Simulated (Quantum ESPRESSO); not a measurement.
# BeSe: valence-band photoemission, part 5 of 7

What would valence photoemission of BeSe look like, and what sets its shape?

Quantum ESPRESSO 7.5; DFT, LDA, plane waves, ultrasoft GBRV pseudopotentials, scalar-relativistic.

So far. Step 5 (The base run: bands): At this level the gap is 2.37 eV on the path. Step 5 (The base run: bands): On this path the gap is indirect, 2.37 eV, with the valence top at Γ and the conduction bottom at X. The least direct gap is 4.49 eV.

The database entry behind the starting cell differs from later determinations by our own check (about 1.3 % short), so it need not match the best structure at ambient conditions.

## 7. Other settings: self-consistent run

The geometry of step 2 again, with the k-mesh changed.

This step: DFT, LDA, plane waves, ultrasoft GBRV pseudopotentials, scalar-relativistic; changed: K_POINTS = [5, 5, 5] (Quantum ESPRESSO 7.5).

Other settings are tried.

The input, scf.in:

```
&control
  calculation = 'scf'
  prefix = 'pes'
  outdir = './tmp'
  pseudo_dir = './pp'
  tprnfor = .true.
  tstress = .true.
/
&system
  ibrav = 0
  nat = 2
  ntyp = 2
  ecutwfc = 40.0
  ecutrho = 200.0
  occupations = 'smearing'
  nbnd = 13
  smearing = 'fd'
  degauss = 0.00147
/
&electrons
  conv_thr = 1.2e-08
  mixing_beta = 0.5
  electron_maxstep = 120
/
ATOMIC_SPECIES
Se 78.9710 se_lda_v1.uspp.F.UPF
Be 9.0122 be_lda_v1.4.uspp.F.UPF
CELL_PARAMETERS angstrom
 0.000000000 2.535000000 2.535000000
 2.535000000 0.000000000 2.535000000
 2.535000000 2.535000000 0.000000000
ATOMIC_POSITIONS crystal
Se 0.750000000 0.750000000 0.750000000
Be 0.000000000 0.000000000 0.000000000
K_POINTS automatic
5 5 5 0 0 0
```

Started as:

```
$ OMP_NUM_THREADS=1 mpirun -n 4 pw.x -nk 4 -in scf.in > scf.out
```

The program printed:

```text
[banner, memory and clock lines left out]
Program PWSCF v.7.5 starts

          URL

     Message from routine setup:
     using ibrav=0 with symmetry is DISCOURAGED, use correct ibrav instead

     G-vector sticks info

     bravais-lattice index     =            0
     lattice parameter (alat)  =       6.7747  a.u.
     unit-cell volume          =     219.8672 (a.u.)^3
     number of atoms/cell      =            2
     number of atomic types    =            2
     number of electrons       =        10.00
     number of Kohn-Sham states=           13
     kinetic-energy cutoff     =      40.0000  Ry
     charge density cutoff     =     200.0000  Ry
     scf convergence threshold =      1.2E-08
     mixing beta               =       0.5000
     number of iterations used =            8  plain     mixing
     Exchange-correlation=  SLA  PZ   NOGX NOGC
                           (   1   1   0   0   0   0   0)

     celldm(1)=   6.774727  celldm(2)=   0.000000  celldm(3)=   0.000000
     celldm(4)=   0.000000  celldm(5)=   0.000000  celldm(6)=   0.000000

     crystal axes: (cart. coord. in units of alat)
               a(1) = (   0.000000   0.707107   0.707107 )
               a(2) = (   0.707107   0.000000   0.707107 )
               a(3) = (   0.707107   0.707107   0.000000 )

     reciprocal axes: (cart. coord. in units 2 pi/alat)
               b(1) = ( -0.707107  0.707107  0.707107 )
               b(2) = (  0.707107 -0.707107  0.707107 )
               b(3) = (  0.707107  0.707107 -0.707107 )

     PseudoPot. # 1 for Se read from file:
     ./pp/se_lda_v1.uspp.F.UPF
     Pseudo is Ultrasoft + core correction, Zval =  6.0
     Generated by new atomic code, or converted to UPF format
     Using radial grid of  877 points,  6 beta functions with:
                l(1) =   0
                l(2) =   0
                l(3) =   1
                l(4) =   1
                l(5) =   2
                l(6) =   2
     Q(r) pseudized with  8 coefficients,  rinner =    1.300   1.300   1.300
                                                       1.300   1.300

     PseudoPot. # 2 for Be read from file:
     ./pp/be_lda_v1.4.uspp.F.UPF
     Pseudo is Ultrasoft, Zval =  4.0
     Generated by new atomic code, or converted to UPF format
     Using radial grid of  769 points,  6 beta functions with:
                l(1) =   0
                l(2) =   0
                l(3) =   0
                l(4) =   1
                l(5) =   1
                l(6) =   2
     Q(r) pseudized with 10 coefficients,  rinner =    1.000   1.000   1.000
                                                       1.000   1.000

     atomic species   valence    mass     pseudopotential
     Se                6.00    78.97100     Se( 1.00)
     Be                4.00     9.01220     Be( 1.00)

     24 Sym. Ops. (no inversion) found

   Cartesian axes

     site n.     atom                  positions (alat units)
         1        Se     tau(   1) = (   1.0606602   1.0606602   1.0606602  )
         2        Be     tau(   2) = (   0.0000000   0.0000000   0.0000000  )

     number of k points=    10  Fermi-Dirac smearing, width (Ry)=  0.0015
                       cart. coord. in units 2pi/alat
        k(    1) = (   0.0000000   0.0000000   0.0000000), wk =   0.0160000
        k(    2) = (   0.1414214   0.1414214  -0.1414214), wk =   0.1280000
        k(    3) = (   0.2828427   0.2828427  -0.2828427), wk =   0.1280000
        k(    4) = (   0.2828427  -0.0000000   0.0000000), wk =   0.0960000
        k(    5) = (   0.4242641   0.1414214  -0.1414214), wk =   0.3840000
        k(    6) = (  -0.1414214  -0.4242641   0.4242641), wk =   0.3840000
        k(    7) = (   0.0000000  -0.2828427   0.2828427), wk =   0.1920000
        k(    8) = (   0.5656854  -0.0000000   0.0000000), wk =   0.0960000
        k(    9) = (   0.0000000  -0.5656854   0.5656854), wk =   0.1920000
        k(   10) = (  -0.1414214  -0.4242641   0.7071068), wk =   0.3840000

     Dense  grid:    10489 G-vectors     FFT dimensions: (  32,  32,  32)

     Smooth grid:     7631 G-vectors     FFT dimensions: (  27,  27,  27)

     Initial potential from superposition of free atoms

     starting charge       9.9998, renormalised to      10.0000
     Starting wfcs are    9 randomized atomic wfcs +    4 random wfcs

     per-process dynamical memory:    18.4 Mb

     Self-consistent Calculation

     iteration #  1     ecut=    40.00 Ry     beta= 0.50
     Davidson diagonalization with overlap
     ethr =  1.00E-02,  avg # of iterations =  6.0

     Threshold (ethr) on eigenvalues was too large:
     Diagonalizing with lowered threshold

     Davidson diagonalization with overlap
     ethr =  3.79E-04,  avg # of iterations =  1.0

     total energy              =     -71.30118138 Ry
     estimated scf accuracy    <       0.03803714 Ry

     iteration #  2     ecut=    40.00 Ry     beta= 0.50
     Davidson diagonalization with overlap
     ethr =  3.80E-04,  avg # of iterations =  1.0

     total energy              =     -71.30074546 Ry
     estimated scf accuracy    <       0.00532252 Ry

     iteration #  3     ecut=    40.00 Ry     beta= 0.50
     Davidson diagonalization with overlap
     ethr =  5.32E-05,  avg # of iterations =  1.4

     total energy              =     -71.30114970 Ry
     estimated scf accuracy    <       0.00008556 Ry

     iteration #  4     ecut=    40.00 Ry     beta= 0.50
     Davidson diagonalization with overlap
     ethr =  8.56E-07,  avg # of iterations =  6.4

     total energy              =     -71.30118170 Ry
     estimated scf accuracy    <       0.00000104 Ry

     iteration #  5     ecut=    40.00 Ry     beta= 0.50
     Davidson diagonalization with overlap
     ethr =  1.04E-08,  avg # of iterations =  4.6

     total energy              =     -71.30118289 Ry
     estimated scf accuracy    <       0.00000004 Ry

     iteration #  6     ecut=    40.00 Ry     beta= 0.50
     Davidson diagonalization with overlap
     ethr =  4.14E-10,  avg # of iterations =  3.8

     End of self-consistent calculation

          k = 0.0000 0.0000 0.0000 (   941 PWs)   bands (ev):

   -92.1639  -8.4195   5.7079   5.7079   5.7079  10.1923  10.6417  10.6417
    10.6417  17.8092  18.4510  18.4510  20.2672

          k = 0.1414 0.1414-0.1414 (   926 PWs)   bands (ev):

   -92.1636  -8.0169   2.9899   5.2146   5.2146  10.2482  11.3915  11.3915
    13.3537  16.9950  16.9950  17.7991  20.3274

          k = 0.2828 0.2828-0.2828 (   941 PWs)   bands (ev):

   -92.1636  -7.1638   0.1472   4.6414   4.6414  10.1329  11.6574  11.6574
    15.5171  18.4874  18.8006  18.8007  21.3949

          k = 0.2828-0.0000 0.0000 (   942 PWs)   bands (ev):

   -92.1637  -7.8827   3.4152   4.3695   4.3695   9.6560  11.9731  12.8826
    12.8826  15.3062  19.3148  19.4601  21.9502

          k = 0.4243 0.1414-0.1414 (   933 PWs)   bands (ev):

   -92.1635  -7.1536   1.0857   3.4969   3.8096   9.8662  12.4612  13.0938
    13.7005  18.4003  19.6444  20.3927  21.9089

          k =-0.1414-0.4243 0.4243 (   941 PWs)   bands (ev):

   -92.1636  -6.7811   0.1936   2.7033   4.0798  10.3073  12.8004  13.0746
    15.7434  16.7969  18.1966  20.9887  22.2854

          k = 0.0000-0.2828 0.2828 (   937 PWs)   bands (ev):

   -92.1636  -7.4414   1.6719   3.1622   4.9390  11.0479  12.0156  12.4546
    13.6676  15.8012  18.5610  20.0458  22.2421

          k = 0.5657-0.0000 0.0000 (   942 PWs)   bands (ev):

   -92.1636  -6.7391   0.8509   3.0556   3.0556   8.3416  10.0756  16.6028
    16.6028  19.1923  21.1522  21.7894  23.6498

          k = 0.0000-0.5657 0.5657 (   951 PWs)   bands (ev):

   -92.1637  -6.4785   0.7190   1.7268   3.1781   9.0263  11.5781  16.1378
    16.4102  17.7046  19.5097  21.6991  24.7259

          k =-0.1414-0.4243 0.7071 (   940 PWs)   bands (ev):

   -92.1636  -6.6066   0.8735   1.9515   2.9121  11.1181  12.1178  12.9572
    15.9933  17.3365  19.5316  21.9829  23.3968

     the Fermi energy is     6.5993 ev

!    total energy              =     -71.30118291 Ry
     estimated scf accuracy    <          2.6E-09 Ry
     smearing contrib. (-TS)   =       0.00000000 Ry
     internal energy E=F+TS    =     -71.30118291 Ry

     The total energy is F=E-TS. E is the sum of the following terms:
     one-electron contribution =     -15.84099638 Ry
     hartree contribution      =       7.64354989 Ry
     xc contribution           =     -34.20191888 Ry
     ewald contribution        =     -28.90181754 Ry

     convergence has been achieved in   6 iterations

     Forces acting on atoms (cartesian axes, Ry/au):

     atom    1 type  1   force =    -0.00000000   -0.00000000    0.00000000
     atom    2 type  2   force =    -0.00000000   -0.00000000   -0.00000000

     Total force =     0.000000     Total SCF correction =     0.000000

     Computing stress (Cartesian axis) and pressure

          total   stress  (Ry/bohr**3)                   (kbar)     P=        7.27
   0.00004940  -0.00000000  -0.00000000            7.27       -0.00       -0.00
  -0.00000000   0.00004940  -0.00000000           -0.00        7.27       -0.00
  -0.00000000  -0.00000000   0.00004940           -0.00       -0.00        7.27

     XML data file, charge density, pseudopotentials, collected wavefunctions

                                        0.00s GPU  (      94 calls)
```

Elapsed: 1.5 s, on 4 MPI ranks of Arm Neoverse V2, shared host; 5.6 s of CPU time.

Residual by cycle:

cycle, log10 residual and a bar from the least value:
```
        1       -0.3 ##############################
        2       -1.1 ##########################
        3       -2.9 ###################
        4       -4.9 ###########
        5       -6.3 #####
        6       -7.5
```

The run finished with changed settings (K_POINTS = [5, 5, 5]); it serves as a test.

[end of part 5 of 7]

[Logs are printed without paths, hosts, clocks, repeated set-up lines and the standing remarks that a program may print on its own settings, such as how far it seeks lower states.]

[Hosts, paths, dates, database ids (printed as entryN), source tags and the programs' standing remarks are cut or masked in the printed files.]

[Maps of the electrostatic potential energy from the unnamed code leave out the sawtooth potential of an applied field or a dipole correction, so their vacuum need not be flat; work functions include it.]

[Peak lists hold at most the 14 tallest peaks of each spectrum; further lines can be left out.]
